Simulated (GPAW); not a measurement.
**Near-edge structure at the Cr K edge of SrCrO3 (Pm-3m)**

What does one-electron theory with a core hole give for the Cr K edge of SrCrO3 (Pm-3m)?

Method: X-ray absorption from dipole matrix elements to empty bands, plane-wave PAW LDA+U, in GPAW 26.7.0.

## 1. The starting structure

The structure is cubic, space group Pm-3m (No. 221). Conventional cell: a = 3.893 Å, b = 3.893 Å, c = 3.893 Å, α = 90.00°, β = 90.00°, γ = 90.00°. Nearest to Sr lie 12 O at 2.75 Å. Nearest to Cr lie 6 O at 1.95 Å. O has 2 Cr at 1.95 Å and 4 Sr at 2.75 Å nearest. Farther neighbours and most contacts between anions are not listed.

Coordinates:

```cif
data_structure
_symmetry_space_group_name_H-M 'P 1'
_symmetry_Int_Tables_number 1
_cell_length_a 5.5058
_cell_length_b 5.5058
_cell_length_c 5.5058
_cell_angle_alpha 60.000
_cell_angle_beta 60.000
_cell_angle_gamma 60.000
_cell_volume 118.02
loop_
_atom_site_label
_atom_site_type_symbol
_atom_site_fract_x
_atom_site_fract_y
_atom_site_fract_z
_atom_site_occupancy
Sr1 Sr 0.25000 0.25000 0.25000 1
Sr2 Sr 0.75000 0.75000 0.75000 1
Cr3 Cr 0.00000 0.00000 0.00000 1
Cr4 Cr 0.50000 0.50000 0.50000 1
O5 O 0.75000 0.25000 0.25000 1
O6 O 0.25000 0.75000 0.75000 1
O7 O 0.25000 0.25000 0.75000 1
O8 O 0.75000 0.75000 0.25000 1
O9 O 0.25000 0.75000 0.25000 1
O10 O 0.75000 0.25000 0.75000 1
```

## 2. The field without a hole

A plain self-consistent run shows whether there is a gap and which moments survive; both decide the set-up of the core-hole run.

The input, scf.py:

```python
import numpy as np
from ase import Atoms
from ase.parallel import parprint, paropen
from gpaw import GPAW, PW, FermiDirac, Mixer, MixerDif, setup_paths
from gpaw.test import gen
setup_paths.insert(0, '.')
gen('Cr', name='nch1s', xcname='LDA', corehole=(1, 0, 0), write_xml=True)
from gpaw.mpi import world
world.barrier()

atoms = Atoms('Sr2Cr2O6',
    cell=[[3.893204, 3.893204, 0],
     [0, 3.893204, 3.893204],
     [3.893204, 0, 3.893204]],
    scaled_positions=[[0.25, 0.25, 0.25],
     [0.75, 0.75, 0.75],
     [0, 0, 0],
     [0.5, 0.5, 0.5],
     [0.75, 0.25, 0.25],
     [0.25, 0.75, 0.75],
     [0.25, 0.25, 0.75],
     [0.75, 0.75, 0.25],
     [0.25, 0.75, 0.25],
     [0.75, 0.25, 0.75]],
    magmoms=[0.0, 0.0, 3.0, -3.0, 0.0, 0.0, 0.0, 0.0, 0.0, 0.0],
    pbc=True)
atoms.calc = calc = GPAW(legacy_gpaw=True, mode=PW(500, force_complex_dtype=True), xc='LDA', setups={'Cr': ':d,3', 2: 'nch1s:d,3'},
    kpts={'size': (6, 6, 6), 'gamma': True}, occupations=FermiDirac(0.05),
    charge=0, mixer=MixerDif(0.05, 8, 50), maxiter=150,
    convergence={'density': 0.0001, 'eigenstates': 1e-6}, txt='scf.txt')
energy = atoms.get_potential_energy() + calc.get_reference_energy()
ef = calc.get_fermi_level()
out = dict(energy=energy, fermi=ef, forces=atoms.get_forces().tolist(), magmoms=atoms.get_magnetic_moments().tolist())
parprint(f'all-electron energy {energy:.4f} eV, Fermi level {ef:.4f} eV')
ev = np.array([[calc.get_eigenvalues(k, s) for k in range(len(calc.get_ibz_k_points()))] for s in range(calc.get_number_of_spins())])
out['homo'], out['lumo'], out['counts'] = ev[ev < ef].max(), ev[ev > ef].min(), sorted(set((ev < ef).sum((0, 2)).tolist()))
out['filled'] = (ev[:, 0] < ef).sum(1).tolist()
import json
with paropen('out.json', 'w') as f:
    json.dump(out, f)
```

Started as:

```sh
> OMP_NUM_THREADS=1 mpirun -n 4 gpaw python scf.py
```

Numbers of over 12 decimals in the logs are rounded to 6 here.

Log:

```text
Input parameters:
  convergence: {density: 0.0001,
                eigenstates: 1e-06}
  kpts: {gamma: True,
         size: (6, 6, 6)}
  maxiter: 150
  mixer: {backend: pulay,
          beta: 0.05,
          method: difference,
          nmaxold: 8,
          weight: 50}
  mode: {ecut: 500.0,
         force_complex_dtype: True,
         name: pw}
  occupations: {fixmagmom: False,
                name: fermi-dirac,
                width: 0.05}
  setups: {2: nch1s:d,3,
           Cr: :d,3}

Initialize ...

[... PAW data sets ...]

Reference energy: -242014.285272  # eV

Spin-polarized calculation.
Initial magnetic moment: 0.000000

[... convergence settings ...]
Symmetries present (total): 48
  [... symmetry matrices ...]

216 k-points: 6 x 6 x 6 Monkhorst-Pack grid + [1/12,1/12,1/12]
16 k-points in the irreducible part of the Brillouin zone
       k-points in crystal coordinates                weights
   0:     0.00000000    0.00000000    0.00000000          1/216
   1:     0.16666667    0.16666667    0.00000000          6/216
   2:     0.16666667    0.16666667    0.16666667          8/216
   3:     0.33333333    0.16666667    0.16666667         12/216
   4:     0.33333333    0.33333333   -0.33333333         12/216
   5:     0.33333333    0.33333333    0.00000000          6/216
   6:     0.33333333    0.33333333    0.16666667         24/216
   7:     0.33333333    0.33333333    0.33333333          8/216
   8:     0.50000000    0.33333333   -0.33333333         24/216
   9:     0.50000000    0.33333333   -0.16666667         12/216
          ...
  15:     0.50000000    0.50000000    0.50000000          4/216

Wave functions: Plane wave expansion
  Cutoff energy: 500.000 eV
  Number of coefficients (min, max): 2970, 3024
  Pulay-stress correction: 0.000000 eV/Ang^3 (de/decut=0.000000)
  Using FFTW library
  Wavefunction extrapolation:
    Improved wavefunction reuse through dual PAW basis

Occupation numbers: Fermi-Dirac:
  width: 0.0500  # eV

Eigensolver
   Davidson(niter=2)

Densities:
  Coarse grid: 30*30*30 grid
  Fine grid: 60*60*60 grid
  Total Charge: 0.000000

Density mixing:
  Method: difference
  Backend: pulay
  Linear mixing parameter: 0.05
  old densities: 8
  Width of damping distribution: 1.1
  Damping of long wavelength oscillations: 50

[... Hamiltonian set-up ...]
Number of atoms: 10
Number of atomic orbitals: 52
Number of bands in calculation: 45
Number of valence electrons: 68
Bands to converge: occupied

... initialized

Initializing position-dependent things.

Density initialized from atomic densities
Creating initial wave functions:
  45 bands from LCAO basis set

                         Sr
                   O
                    O
              O    Cr   O
                  O

                   O
             Sr

       Cr

Atomic positions and initial magnetic moments

Positions:
   0 Sr     1.946602    1.946602    1.946602    ( 0.0000,  0.0000,  0.0000)
   1 Sr     5.839806    5.839806    5.839806    ( 0.0000,  0.0000,  0.0000)
   2 Cr     0.000000    0.000000    0.000000    ( 0.0000,  0.0000,  3.0000)
   3 Cr     3.893204    3.893204    3.893204    ( 0.0000,  0.0000, -3.0000)
   4 O      3.893204    3.893204    1.946602    ( 0.0000,  0.0000,  0.0000)
   5 O      3.893204    3.893204    5.839806    ( 0.0000,  0.0000,  0.0000)
   6 O      3.893204    1.946602    3.893204    ( 0.0000,  0.0000,  0.0000)
   7 O      3.893204    5.839806    3.893204    ( 0.0000,  0.0000,  0.0000)
   8 O      1.946602    3.893204    3.893204    ( 0.0000,  0.0000,  0.0000)
   9 O      5.839806    3.893204    3.893204    ( 0.0000,  0.0000,  0.0000)

Unit cell:
           periodic     x           y           z      points  spacing
  1. axis:    yes    3.893204    3.893204    0.000000    30     0.1498
  2. axis:    yes    0.000000    3.893204    3.893204    30     0.1498
[...]
iter:  14   -77.770994   -2.76  -2.11    +0.0026
iter:  15   -77.779180   -3.67  -2.68    +0.0035
iter:  16   -77.780917c  -4.16  -2.60    +0.0036
iter:  17   -77.780941c  -4.16  -2.63    +0.0026
iter:  18   -77.783151c  -4.39  -2.76    -0.0005
iter:  19   -77.780870c  -4.58  -2.76    +0.0015
iter:  20   -77.780210c  -4.02  -2.87    -0.0005
iter:  21   -77.780414c  -4.67  -3.14    -0.0031
iter:  22   -77.781296c  -4.93  -3.27    +0.0093
[...]
iter:  31   -77.781683c  -5.81  -3.37    +0.0301
iter:  32   -77.781446c  -5.68  -3.40    +0.0300
iter:  33   -77.781392c  -6.02c -3.68    +0.0301
iter:  34   -77.781181c  -5.44  -3.69    +0.0296
iter:  35   -77.781210c  -6.10c -4.16c   +0.0303

Converged after 35 iterations.

Dipole moment: (0.000000, 0.000000, 0.000000) |e|*Ang

Total magnetic moment: (0.000000, 0.000000, 0.030291)
Local magnetic moments:
   0 Sr ( 0.000000,  0.000000, -0.000006)
   1 Sr ( 0.000000,  0.000000, -0.000006)
   2 Cr ( 0.000000,  0.000000,  2.358469)
   3 Cr ( 0.000000,  0.000000, -2.348288)
   4 O  ( 0.000000,  0.000000,  0.002001)
   5 O  ( 0.000000,  0.000000,  0.002001)
   6 O  ( 0.000000,  0.000000,  0.002001)
   7 O  ( 0.000000,  0.000000,  0.002001)
   8 O  ( 0.000000,  0.000000,  0.002001)
   9 O  ( 0.000000,  0.000000,  0.002001)

Energy contributions relative to reference atoms: (reference = -242014.285272)

Kinetic:         -9.927073
Potential:       -2.564107
External:        +0.000000
XC:             -65.230767
Entropy (-ST):   -0.081305
Local:           -0.018610
SIC:             +0.000000
--------------------------
Free energy:    -77.821862
Extrapolated:   -77.781210

Spin contamination: 2.631536 electrons
Showing only first 2 kpts
                      Up                     Down
 Kpt  Band  Eigenvalues  Occupancy  Eigenvalues  Occupancy
  0    32      5.80662    0.23660      5.81260    0.21568
  0    33      5.80663    0.23656      5.81262    0.21564
  0    34      5.80663    0.23656      5.81262    0.21564
  0    35      8.30373    0.00000      8.30276    0.00000

  1    32      5.61785    0.93112      5.62201    0.92560
  1    33      5.61786    0.93112      5.62201    0.92559
  1    34      5.77561    0.36562      5.78156    0.33847
  1    35      8.30633    0.00000      8.30534    0.00000

Fermi level: 5.74805

No gap
No difference between direct/indirect transitions

Forces in eV/Ang:
  0 Sr    0.00000   -0.00000    0.00000
  1 Sr    0.00000   -0.00000   -0.00000
  2 Cr   -0.00000    0.00000    0.00000
  3 Cr   -0.00000    0.00000   -0.00000
  4 O     0.00000    0.00000    0.01028
  5 O     0.00000   -0.00000   -0.01028
  6 O    -0.00000    0.01028   -0.00000
  7 O    -0.00000   -0.01028    0.00000
  8 O     0.01028   -0.00000    0.00000
  9 O    -0.01028    0.00000    0.00000
Scalar-relativistic atomic LDA calculation for Cr (Chromium, Z=24)
Core hole in 1s state (1s occupation: 2.0)
600 radial gridpoints.
|------------------------------------------------|
|------------------------------------------------|
[... the atom generator's iteration count ...]

Energy contributions:
-------------------------
Kinetic:    +1058.194946
XC:           -46.517652
Potential:  -2060.013581
-------------------------
Total:      -1048.336286

state      eigenvalue         ekin         rmax
-----------------------------------------------
1s^2.0 :  -215.532409   281.832301        0.042
2s^2.0 :   -24.450498    50.200966        0.244
2p^6.0 :   -20.590977    48.976202        0.198
3s^2.0 :    -2.702675    10.611740        0.777
3p^6.0 :    -1.666623     9.106914        0.797
3d^5.0 :    -0.114964     4.705858        0.835
4s^1.0 :    -0.154007     0.876944        2.730
4p^0.0 :    -0.039650     0.386907        3.868
-----------------------------------------------
(units: Bohr and Hartree)

Generating PAW setup
Kinetic energy of the core from tauc = 1040.384820
Cutoffs:
rc(s)=2.200
rc(p)=2.300
rc(d)=2.100
rc(vbar)=1.890
rc(comp)=2.100
rc(nct)=2.300

Kinetic energy of the core states: 1033.788711
Charge: 0.0
Core electrons: 18.0
Valence electrons: 6.0
Pseudo-core charge: 1.324209
Shape function alpha=2.268
Pseudo-electron charge 4.718985
state    eigenvalue         norm
--------------------------------
4s(1) :    -0.154007     0.993509
*s    :     0.845993
4p(0) :    -0.039650     0.992526
*p    :     0.960350
3d(5) :    -0.114964     0.480253
*d    :     0.885036
--------------------------------

Diagonalizing with gridspacing h=0.050

state   all-electron     PAW
-------------------------------
4s:      -0.154007    -0.154060
4p:      -0.039650    -0.039593
3d:      -0.114964    -0.115423
*f:                    0.067009
-------------------------------
all-electron energy -242092.0665 eV, Fermi level 5.7481 eV
```

Run time: 43 s. Hardware: 4 MPI ranks of Intel Xeon 6975P-C (Granite Rapids), shared host; peak memory 0.37 GiB.

The mesh shows no gap, so the system is treated as a metal and the core electron is put at the Fermi level (neutral cell).

Site moments (μB): 0.00, 0.00, 2.36, -2.35, 0.00, 0.00, 0.00, 0.00, 0.00, 0.00.

## 3. Cell without a hole, the energy reference

The photon energy needs a difference of total energies, so the cell and mesh of the coming hole run are first run without a hole.

scf.py: that of step 2 with these lines changed.

```diff
@@ -27,3 +27,3 @@
 atoms.calc = calc = GPAW(legacy_gpaw=True, mode=PW(500, force_complex_dtype=True), xc='LDA', setups={'Cr': ':d,3', 2: 'nch1s:d,3'},
-    kpts={'size': (6, 6, 6), 'gamma': True}, occupations=FermiDirac(0.05),
+    kpts={'size': (6, 6, 6), 'gamma': True}, occupations=FermiDirac(0.1),
     charge=0, mixer=MixerDif(0.05, 8, 50), maxiter=150,
```

Log:

```text
Input parameters:
  convergence: {density: 0.0001,
                eigenstates: 1e-06}
  kpts: {gamma: True,
         size: (6, 6, 6)}
  maxiter: 150
  mixer: {backend: pulay,
          beta: 0.05,
          method: difference,
          nmaxold: 8,
          weight: 50}
  mode: {ecut: 500.0,
         force_complex_dtype: True,
         name: pw}
  occupations: {fixmagmom: False,
                name: fermi-dirac,
[...]
*s    :     0.845993
4p(0) :    -0.039650     0.992526
*p    :     0.960350
3d(5) :    -0.114964     0.480253
*d    :     0.885036
--------------------------------

Diagonalizing with gridspacing h=0.050

state   all-electron     PAW
-------------------------------
4s:      -0.154007    -0.154060
4p:      -0.039650    -0.039593
3d:      -0.114964    -0.115423
*f:                    0.067009
-------------------------------
all-electron energy -242092.0810 eV, Fermi level 5.7808 eV
[key lines of the parts left out:]
Converged after 32 iterations.
Dipole moment: (-0.000000, 0.000000, 0.000000) |e|*Ang
Free energy:    -77.935088
Fermi level: 5.78076
```

The job ended after 39 s (4 MPI ranks; peak memory 0.37 GiB; 2.6 min of CPU time).

Reference energy: -242092.081 eV with the cores included.

(Part 1 of 2 ends here.)

[Banner, clock and machine lines of the logs are left out without a mark of their own.]

[Logs are printed without paths, hosts, clocks, repeated set-up lines and the standing remarks that a program may print on its own settings, such as how far it seeks lower states.]

[Hosts, paths, dates, database ids (printed as entryN), source tags and the programs' standing remarks are cut or masked in the printed files.]

[Lists of maxima count a maximum above −3 eV only where it reaches 4 % of the highest in the window and stands out from its surroundings by 2 % of it (1.5 % where it reaches 55 %); shoulders and weaker maxima are passed over, and of the rest the first, up to two pre-edge ones and the few strongest are named.]
